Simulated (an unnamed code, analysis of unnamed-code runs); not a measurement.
**Al_Sr (+1) in a 56-atom cell of SrAl2S4 (Cccm)**

Wanted: the geometry of Al_Sr at charge +1 in SrAl2S4 (Cccm), and the states that it brings. We take a cell of 56 host atoms with 1 Sr taken out and 1 Al put in.

Program: the unnamed code. Level of theory: plane-wave PAW DFT, PBEsol; relaxation and single points of a defect supercell at fixed charge in a uniform background. Results are calculated unless marked as measured.

## 1. Starting point

The cell holds 56 atoms: 7 Sr, 17 Al and 32 S. Cell: a = 14.695 Å, b = 11.978 Å, c = 11.937 Å, α = 75.8°, β = 52.2°, γ = 52.0°. It derives from SrAl2S4 (space group Cccm). Nearest the centre at fractional (0.875, 0.375, 0.125): Al3 at 0.00 Å, S31 at 3.07 Å, S27 at 3.07 Å, S35 at 3.07 Å, S38 at 3.07 Å, S47 at 3.11 Å, S43 at 3.11 Å, S44 at 3.11 Å. The cell carries charge +1.

Known beforehand: the electronic dielectric constant, (5.15, 4.65, 4.64), and the static one, (9.32, 8.46, 7.92), from a response run on this crystal (DFPT, PBEsol) at that run's own cell.

The cell's shortest repeat is 11.8 Å.

## 2. Relaxation, PBEsol

Random displacements of about 0.05 Å break the site symmetry at the start, so that the relaxation can reach a distorted minimum if there is one. Forces are taken at the zone centre alone. The cell holds 1 electron fewer than the neutral one, with a uniform background that keeps it neutral on the whole.

Input file qp1.relax_smeared/input.yaml:

```yaml
crystal:
  lattice:
    - [0.0, 10.36681709, 10.41477452]
    - [5.91708563, 0.0, 10.41477452]
    - [5.91708563, 10.36681709, 0.0]
  atoms:
    - { symbol: Sr, position: [0.375, 0.875, 0.125] }
    - { symbol: Sr, position: [0.375, 0.875, 0.625] }
    - { symbol: Sr, position: [0.875, 0.375, 0.125] }
    - { symbol: Sr, position: [0.875, 0.375, 0.625] }
    - { symbol: Sr, position: [0.125, 0.625, 0.375] }
    - { symbol: Sr, position: [0.125, 0.625, 0.875] }
    - { symbol: Sr, position: [0.625, 0.125, 0.375] }
    - { symbol: Sr, position: [0.625, 0.125, 0.875] }
    - { symbol: Al, position: [0.11860939, 0.88139061, 0.11981368] }
    - { symbol: Al, position: [0.11860939, 0.88139061, 0.61981368] }
    - { symbol: Al, position: [0.61860939, 0.38139061, 0.11981368] }
    - { symbol: Al, position: [0.61860939, 0.38139061, 0.61981368] }
    - { symbol: Al, position: [0.38139061, 0.61860939, 0.38018632] }
    - { symbol: Al, position: [0.38139061, 0.61860939, 0.88018632] }
    - { symbol: Al, position: [0.88139061, 0.11860939, 0.38018632] }
    - { symbol: Al, position: [0.88139061, 0.11860939, 0.88018632] }
    - { symbol: Al, position: [0.36981368, 0.13018632, 0.36860939] }
    - { symbol: Al, position: [0.36981368, 0.13018632, 0.86860939] }
    - { symbol: Al, position: [0.86981368, 0.63018632, 0.36860939] }
    - { symbol: Al, position: [0.86981368, 0.63018632, 0.86860939] }
    - { symbol: Al, position: [0.13018632, 0.36981368, 0.13139061] }
    - { symbol: Al, position: [0.13018632, 0.36981368, 0.63139061] }
    - { symbol: Al, position: [0.63018632, 0.86981368, 0.13139061] }
    - { symbol: Al, position: [0.63018632, 0.86981368, 0.63139061] }
    - { symbol: S, position: [0.32363615, 0.67636385, 0.09106717] }
    - { symbol: S, position: [0.32363615, 0.67636385, 0.59106717] }
    - { symbol: S, position: [0.82363615, 0.17636385, 0.09106717] }
    - { symbol: S, position: [0.82363615, 0.17636385, 0.59106717] }
    - { symbol: S, position: [0.17636385, 0.82363615, 0.40893283] }
    - { symbol: S, position: [0.17636385, 0.82363615, 0.90893283] }
    - { symbol: S, position: [0.67636385, 0.32363615, 0.40893283] }
    - { symbol: S, position: [0.67636385, 0.32363615, 0.90893283] }
    - { symbol: S, position: [0.34106717, 0.15893283, 0.07363615] }
    - { symbol: S, position: [0.34106717, 0.15893283, 0.57363615] }
    - { symbol: S, position: [0.84106717, 0.65893283, 0.07363615] }
    - { symbol: S, position: [0.84106717, 0.65893283, 0.57363615] }
    - { symbol: S, position: [0.15893283, 0.34106717, 0.42636385] }
    - { symbol: S, position: [0.15893283, 0.34106717, 0.92636385] }
    - { symbol: S, position: [0.65893283, 0.84106717, 0.42636385] }
    - { symbol: S, position: [0.65893283, 0.84106717, 0.92636385] }
    - { symbol: S, position: [0.41743096, 0.91743096, 0.33256904] }
    - { symbol: S, position: [0.41743096, 0.91743096, 0.83256904] }
    - { symbol: S, position: [0.91743096, 0.41743096, 0.33256904] }
    - { symbol: S, position: [0.91743096, 0.41743096, 0.83256904] }
    - { symbol: S, position: [0.08256904, 0.08256904, 0.16743096] }
    - { symbol: S, position: [0.08256904, 0.08256904, 0.66743096] }
    - { symbol: S, position: [0.58256904, 0.58256904, 0.16743096] }
    - { symbol: S, position: [0.58256904, 0.58256904, 0.66743096] }
    - { symbol: S, position: [0.08256904, 0.58256904, 0.16743096] }
    - { symbol: S, position: [0.08256904, 0.58256904, 0.66743096] }
    - { symbol: S, position: [0.58256904, 0.08256904, 0.16743096] }
    - { symbol: S, position: [0.58256904, 0.08256904, 0.66743096] }
    - { symbol: S, position: [0.41743096, 0.41743096, 0.33256904] }
    - { symbol: S, position: [0.41743096, 0.41743096, 0.83256904] }
    - { symbol: S, position: [0.91743096, 0.91743096, 0.33256904] }
    - { symbol: S, position: [0.91743096, 0.91743096, 0.83256904] }
  supercell: [1, 1, 1]
  defects: [{ substitution: { at: 2, symbol: Al } }]
total_charge: 1
basis:
  ecutwfc: 420
  xc_grid: 2
hamiltonian:
  xc: pbesol
kpoints:
  mp_grid: { grid: [1, 1, 1] }
scf:
  occupations: { method: fermi_dirac, width: 0.01 }
  max_iter: 100
output:
  forces: true
  charged_corrections: { epsilon: [5.15, 4.65, 4.64], static_epsilon: [9.32, 8.46, 7.92] }
relax:
  f_tol: 0.01
  max_steps: 80
  random_displacement: { amplitude: 0.05, seed: 5272 }
checkpoint:
  write: "../qp1.relax_smeared.run"
  compress: false
  write_wavefunctions: true
  write_every: 100000
```

Run with:

```bash
> dft run input.yaml --threads 4 --pin off --max-ram 7536MiB --backend cpu --events-out ev --progress --plain --runs-dir out
```

Numbers of over 12 decimals in the logs are rounded to 6 here.

What it wrote:

```text
[... repeated set-up lines and file paths are left out, and long positions are rounded to six places ...]
Engine: dft, aarch64-unknown-linux-gnu
Pseudopotentials: kind: paw
Pseudopotential: Sr, paw, valence charge 10, recommended cutoff 420 eV (normal), Sr.paw
Pseudopotential: Al, paw, valence charge 3, recommended cutoff 420 eV (normal), Al.paw
Pseudopotential: S, paw, valence charge 6, recommended cutoff 420 eV (normal), S.paw
Functional definition: PBEsol
  exchange = pbesol_x
  correlation = pbesol_c
Crystal: 56 atoms, lattice volume = 1277.713 Å³
Basis set: ecut = 420 eV, 24919 PW (Γ), exchange–correlation on 200×162×160 points (8 copies of the dense FFT grid, shifted against one another)
Bands: 212, of which v1, the nominal top of the filled ones, is band 156 counted from 1 (155 counted from 0)
Symmetry: 1 space group operations
k-points: 1
Non-local potential: Sr, projectors of the file, l = 0: 3, l = 1: 2, l = 2: 2
Non-local potential: Al, projectors of the file, l = 0: 2, l = 1: 2, l = 2: 1
Non-local potential: S, projectors of the file, l = 0: 2, l = 1: 2, l = 2: 2
PAW form: soft (Blöchl's): semilocal exchange-correlation on the pseudo side does not see the compensation charge
PAW frozen core: Sr, regenerated for the run's functional, and the local potential with it (the file was generated under x = pbe(κ = 0.804, μ = 0.219515), c = pbe(β = 0.066725))
PAW frozen core: Al, regenerated for the run's functional, and the local potential with it (the file was generated under x = pbe(κ = 0.804, μ = 0.219515), c = pbe(β = 0.066725))
PAW frozen core: S, regenerated for the run's functional, and the local potential with it (the file was generated under x = pbe(κ = 0.804, μ = 0.219515), c = pbe(β = 0.066725))
PAW one-centre angular grid: Sr, 110 points (default); XC on 64 Gauss nodes
PAW one-centre angular grid: Al, 110 points (default); XC on 64 Gauss nodes
PAW one-centre angular grid: S, 110 points (default); XC on 64 Gauss nodes
Initial density: superposition of atomic densities (neutral atoms scaled as one to the charged cell's electrons: chi_scale 0, normalization atom), corrected by the library's trained network
Initial wavefunctions: pseudopotential atomic-orbital guess
Functional: x = pbesol(κ = 0.804, μ = 0.123457), c = pbesol(β = 0.046)
SCF iter   1: F=—  HF=-61760.997963 eV  |F-HF|=—  |Δ(HF+E_count)|=         —  Δρ=6.26e-3  dr2=2.71e0  ethr=1.77e-3  ⟨swp⟩=9.0  Hψ=1146  notcnv=0  defer=37
preconditioner: auto → Resta (q_TF=auto, 2.157 Å⁻¹)  ε∞=3.6  [insulator: Δε(μ)=0.967 eV  Ē_g=11.104 eV  σ=0.010 eV  W_gap=1.00  n_scr=192 (ndim 8)  ℏωp=17.9 eV  f_vac=0.036  D(μ)=0.00/eV (n_scr^D=0)  ε∞_Penn≈3.6]
SCF iter   2: F=—  HF=-61760.393699 eV  |F-HF|=—  |Δ(HF+E_count)|=   6.04e-1  Δρ=3.07e-3  dr2=3.22e-1  ethr=8.68e-4  ⟨swp⟩=3.0  Hψ=258  notcnv=0  defer=49
SCF iter   3: F=—  HF=-61760.300794 eV  |F-HF|=—  |Δ(HF+E_count)|=   9.29e-2  Δρ=1.06e-3  dr2=2.24e-2  ethr=1.03e-4  ⟨swp⟩=4.0  Hψ=279  notcnv=0  defer=49
SCF iter   4: F=—  HF=-61760.294930 eV  |F-HF|=—  |Δ(HF+E_count)|=   5.86e-3  Δρ=2.95e-4  dr2=1.67e-3  ethr=7.18e-6  ⟨swp⟩=4.0  Hψ=295  notcnv=0  defer=49
SCF iter   5: F=—  HF=-61760.296109 eV  |F-HF|=—  |Δ(HF+E_count)|=   1.18e-3  Δρ=9.34e-5  dr2=2.40e-4  ethr=5.36e-7  ⟨swp⟩=2.0  Hψ=292  notcnv=0  defer=49
SCF iter   6: F=—  HF=-61760.296138 eV  |F-HF|=—  |Δ(HF+E_count)|=   2.83e-5  Δρ=3.66e-5  dr2=4.31e-5  ethr=7.71e-8  ⟨swp⟩=2.0  Hψ=259  notcnv=0  defer=49
SCF iter   7: F=—  HF=-61760.296149 eV  |F-HF|=—  |Δ(HF+E_count)|=   1.08e-5  Δρ=1.70e-5  dr2=8.29e-6  ethr=1.38e-8  ⟨swp⟩=2.0  Hψ=257  notcnv=0  defer=49
SCF iter   8: F=-61760.296156 eV  HF=-61760.296154 eV  |F-HF|=1.54e-6  |Δ(HF+E_count)|=   5.66e-6  Δρ=5.06e-6  dr2=7.88e-7  ethr=8.01e-10  ⟨swp⟩=4.0  Hψ=676  notcnv=0
SCF 1 converged in 8 iterations: F = -61760.296156 eV  dr2 = 7.88e-7
  greatest PAW one-centre occupation: 0.986 electrons in one spin orbital (limit 2), on the Sr atom at site 7 (counted from 0), in its partial waves of l = 0
relax step   1: F+E_penalty+E_count = -61760.29615571 eV  Δ(F+E_penalty+E_count) = +0.000e0 eV  max|allowed force component| = 1.272e0 eV/Å  Δτ_max = 0.0000 Å  (8 SCF iters, dr2 threshold 2.50e-6 eV, accepted)
[... the SCF cycles and remarks between the steps are left out from here to the last step ...]
relax step   2: F+E_penalty+E_count = -61761.51293393 eV  Δ(F+E_penalty+E_count) = -1.217e0 eV  max|allowed force component| = 4.967e-1 eV/Å  Δτ_max = 0.1948 Å  (5 SCF iters, dr2 threshold 1.00e-4 eV, accepted)
relax step   3: F+E_penalty+E_count = -61761.86087544 eV  Δ(F+E_penalty+E_count) = -3.479e-1 eV  max|allowed force component| = 3.393e-1 eV/Å  Δτ_max = 0.2000 Å  (6 SCF iters, dr2 threshold 1.54e-5 eV, accepted)
relax step   4: F+E_penalty+E_count = -61762.01123494 eV  Δ(F+E_penalty+E_count) = -1.504e-1 eV  max|allowed force component| = 4.031e-1 eV/Å  Δτ_max = 0.1939 Å  (5 SCF iters, dr2 threshold 1.76e-5 eV, accepted)
relax step   5: F+E_penalty+E_count = -61762.16694719 eV  Δ(F+E_penalty+E_count) = -1.557e-1 eV  max|allowed force component| = 2.862e-1 eV/Å  Δτ_max = 0.1953 Å  (5 SCF iters, dr2 threshold 7.58e-5 eV, accepted)
relax step   6: F+E_penalty+E_count = -61762.31471547 eV  Δ(F+E_penalty+E_count) = -1.478e-1 eV  max|allowed force component| = 2.430e-1 eV/Å  Δτ_max = 0.1952 Å  (5 SCF iters, dr2 threshold 4.13e-5 eV, accepted)
relax step   7: F+E_penalty+E_count = -61762.44221893 eV  Δ(F+E_penalty+E_count) = -1.275e-1 eV  max|allowed force component| = 1.128e-1 eV/Å  Δτ_max = 0.2000 Å  (5 SCF iters, dr2 threshold 2.98e-5 eV, accepted)
relax step   8: F+E_penalty+E_count = -61762.50496138 eV  Δ(F+E_penalty+E_count) = -6.274e-2 eV  max|allowed force component| = 9.207e-2 eV/Å  Δτ_max = 0.1953 Å  (7 SCF iters, dr2 threshold 2.74e-6 eV, accepted)
relax step   9: F+E_penalty+E_count = -61762.53507984 eV  Δ(F+E_penalty+E_count) = -3.012e-2 eV  max|allowed force component| = 1.879e-1 eV/Å  Δτ_max = 0.2000 Å  (7 SCF iters, dr2 threshold 1.83e-6 eV, accepted)
relax step  10: F+E_penalty+E_count = -61762.56041848 eV  Δ(F+E_penalty+E_count) = -2.534e-2 eV  max|allowed force component| = 9.894e-2 eV/Å  Δτ_max = 0.0751 Å  (5 SCF iters, dr2 threshold 2.35e-5 eV, accepted)
relax step  11: F+E_penalty+E_count = -61762.57173983 eV  Δ(F+E_penalty+E_count) = -1.132e-2 eV  max|allowed force component| = 3.492e-2 eV/Å  Δτ_max = 0.0582 Å  (6 SCF iters, dr2 threshold 2.72e-6 eV, accepted)
relax step  12: F+E_penalty+E_count = -61762.57251578 eV  Δ(F+E_penalty+E_count) = -7.760e-4 eV  max|allowed force component| = 3.913e-2 eV/Å  Δτ_max = 0.0206 Å  (6 SCF iters, dr2 threshold 1.52e-7 eV, accepted)
relax step  13: F+E_penalty+E_count = -61762.57350680 eV  Δ(F+E_penalty+E_count) = -9.910e-4 eV  max|allowed force component| = 8.198e-3 eV/Å  Δτ_max = 0.0123 Å  (6 SCF iters, dr2 threshold 1.91e-7 eV, accepted)
iter 1 solved again at ethr=1.02e-11 eV; its pass at ethr=3.10e-3 eV (dr2=3.19e-8 eV) is discarded
SCF iter   1: F=—  HF=-61762.573511 eV  |F-HF|=—  |Δ(HF+E_count)|=         —  Δρ=1.05e-6  dr2=3.19e-8  ethr=1.02e-11  ⟨swp⟩=1.0  Hψ=589  notcnv=0  defer=47
SCF iter   2: F=-61762.573507 eV  HF=-61762.573507 eV  |F-HF|=1.30e-8  |Δ(HF+E_count)|=   4.26e-6  Δρ=6.07e-7  dr2=1.01e-8  ethr=1.02e-11  ⟨swp⟩=4.0  Hψ=574  notcnv=0
SCF 14 converged in 2 iterations: F = -61762.573507 eV  dr2 = 1.01e-8
relax step  14: F+E_penalty+E_count = -61762.57350681 eV  Δ(F+E_penalty+E_count) = -1.056e-8 eV  max|allowed force component| = 8.203e-3 eV/Å  Δτ_max = 0.0000 Å  (2 SCF iters, accepted)
NSCF: frozen V_eff on 1 k-points
the band table was solved once a step of the walk had ended and its energy, with any forces and stress, was formed, with the checks that follow a solve (1049 applications of the Hamiltonian). They found nothing against the state; [...]
SCF converged after 2 iterations
Free energy (F): -61762.573507 eV
Harris-Foulkes:  -61762.573507 eV  (|F-HF|=1.30e-8)
Internal energy: -61762.573507 eV  (E = F + TS)
E sigma→0 (E₀):  -61762.573507 eV
Fermi energy:    5.453194 eV
--- Per-component energies (eV) ---
  E_band       = -919.162887
  E_kinetic    = 5546.914480
  E_local      = -9875.374910  (includes V_loc(G=0)·N_el)
  E_nonlocal   = 2506.622909
  E_hartree    = 2925.682406
  E_xc         = -4957.426494
  E_vxc        = -4435.412669  (∫ρ·V_xc dr)
  E_paw        = -44936.619299  (= ΣΔE_a)
  E_vpaw       = -513.277701  (= ΣTr[D̂ρ^β])
  E_aug_tail   = 0.000000  (compensation charges beyond the density's cutoff)
  E_ewald      = -12975.620772
  E_core_change = 3.248173  (= ΣΔE_core)
  E_smearing   = -0.000000  (= −TS)
  E_closure    = -0.000000  (closes the sum)
  E_deformation_potential = 12.061850  (in the stress; not in F)
  Σ components = -61762.573507   (vs F -61762.573507, Δ=0.00e0)
--- Forces (eV/Å), atoms counted from 1 ---
  atom   1  Sr    -0.00058373     0.00063255    -0.00189293
  atom   2  Sr     0.00013593     0.00014454    -0.00214242
  atom   3  Al     0.00281708     0.00406840     0.00068650
  [... 17 atoms left out ...]
  atom  21  Al     0.00106705    -0.00723715    -0.00665904
  [... 5 atoms left out ...]
  atom  27  S      0.00038739    -0.00109115     0.00585065
  [... 3 atoms left out ...]
  atom  31  S     -0.00279799     0.00034658    -0.00246492
  [... 3 atoms left out ...]
  atom  35  S     -0.00260602    -0.00268203    -0.00115072
  [... 2 atoms left out ...]
  atom  38  S      0.00150925     0.00468624     0.00163078
  [... 4 atoms left out ...]
  atom  43  S     -0.00135018    -0.00129480     0.00480693
  atom  44  S      0.00222574     0.00193536    -0.00012212
  atom  45  S     -0.00005574     0.00020070    -0.00357046
  [... 1 atom left out ...]
  atom  47  S     -0.00364685     0.00050514     0.00454249
  [... 9 atoms left out ...]
  max |Σ_I F_I| component: 6.37e-5 eV/Å
--- Charged-cell corrections in eV (Makov–Payne, q = +1.000 e, ε = [9.320, 8.460, 7.920]) ---
  F (periodic)     = -61762.573507  (uncorrected; the corrections below are reported, never added to it)
  E_corr1          = +0.223219  (monopole, q²α_M/2ε̄L, of the cell on which ε is isotropic)
  F Makov-Payne    = -61762.350288  (F + E_corr1; no measured alignment; for a localised charge, not one spread in a band: unchecked)
  no potential alignment in this run, which stands beside a crystal: run the host's input off dft write-host-input, and read the two finished runs by dft place-levels (neither reads a slab, a wire or a sheet, whose cell leaves a vacuum)
--- Band table (eV) ---
  k-point 0: bands = ["-29.2578", "-29.2555", "-29.2137", "-29.1698", [... 204 left out ...] "10.5072", "10.5492", "10.5813", "10.6077"]
--- Relaxed structure (14 steps of the walk, 14 accepted, 0 SCFs on fresh bases) ---
  F+E_penalty+E_count = -61762.57350681 eV   max|allowed force component| = 8.203e-3 eV/Å
  atoms:
    - { symbol: Sr, position: [0.355204, 0.894727, 0.134626] }
    - { symbol: Sr, position: [0.380099, 0.869727, 0.631204] }
    - { symbol: Al, position: [0.810035, 0.439356, 0.061642] }
    [... 17 atoms left out ...]
    - { symbol: Al, position: [0.122072, 0.369253, 0.131797] }
    [... 5 atoms left out ...]
    - { symbol: S, position: [0.829363, 0.223071, 0.081099] }
    [... 3 atoms left out ...]
    - { symbol: S, position: [0.671385, 0.331346, 0.410413] }
    [... 3 atoms left out ...]
    - { symbol: S, position: [0.829609, 0.616737, 0.081015] }
    [... 2 atoms left out ...]
    - { symbol: S, position: [0.159419, 0.337678, 0.922365] }
    [... 4 atoms left out ...]
    - { symbol: S, position: [0.912277, 0.418583, 0.335494] }
    - { symbol: S, position: [0.911160, 0.425890, 0.819264] }
    - { symbol: S, position: [0.084358, 0.084419, 0.163226] }
    [... 1 atom left out ...]
    - { symbol: S, position: [0.567819, 0.594210, 0.162335] }
    [... 9 atoms left out ...]
```

Run time: 60 s. Hardware: 4 threads of Arm Neoverse V2, shared host; peak memory 1.4 GiB; 3.7 min of CPU time.

Step by step:

```
step  energy less that of the first step (eV)  largest force component (eV/Å)
   1                                   0.0000                          1.2716
   2                                  -1.2168                          0.4967
   3                                  -1.5647                          0.3393
   4                                  -1.7151                          0.4031
   5                                  -1.8708                          0.2862
   6                                  -2.0186                          0.2430
   7                                  -2.1461                          0.1128
   8                                  -2.2088                          0.0921
   9                                  -2.2389                          0.1879
  10                                  -2.2643                          0.0989
  11                                  -2.2756                          0.0349
  12                                  -2.2764                          0.0391
  13                                  -2.2774                          0.0082
  14                                  -2.2774                          0.0082
```

The atoms that moved most (Å, from the sites as typed, ahead of the random displacement, the mean shift of all atoms taken out):

```
atom      dx      dy      dz  length
 Al3   0.001  -1.325  -0.004   1.325
 S35  -0.211  -0.037  -0.556   0.596
 S27   0.212  -0.038   0.549   0.590
 S51  -0.124   0.206  -0.092   0.258
 S56   0.123   0.205   0.092   0.257
 S47   0.033  -0.200  -0.030   0.205
 S44  -0.034  -0.197   0.025   0.202
Al23  -0.023   0.054  -0.190   0.199
```

The largest force component ends at 0.0082 eV/Å, within the tolerance of 0.01 eV/Å. The energy fell by 2.28 eV, counted from the randomly displaced start.

Neighbours of Al3 at the end:

```
atom  distance (Å)
 S47         2.295
 S44         2.296
 S27         2.393
 S35         2.393
Al11         3.066
Al20         3.067
 S31         3.657
 S38         3.665
```

[end of part 1 of 2]

[Logs are printed without paths, hosts, clocks, repeated set-up lines and the standing remarks that a program may print on its own settings, such as how far it seeks lower states.]

[Hosts, paths, dates, database ids (printed as entryN), source tags and the programs' standing remarks are cut or masked in the printed files.]

[A defect's name tells the site on which it was built; relaxed atoms can leave that site.]

[For some hosts the program warned that the k-mesh of the response run may be too coarse for force constants and the static dielectric constant; such warnings are not shown here.]
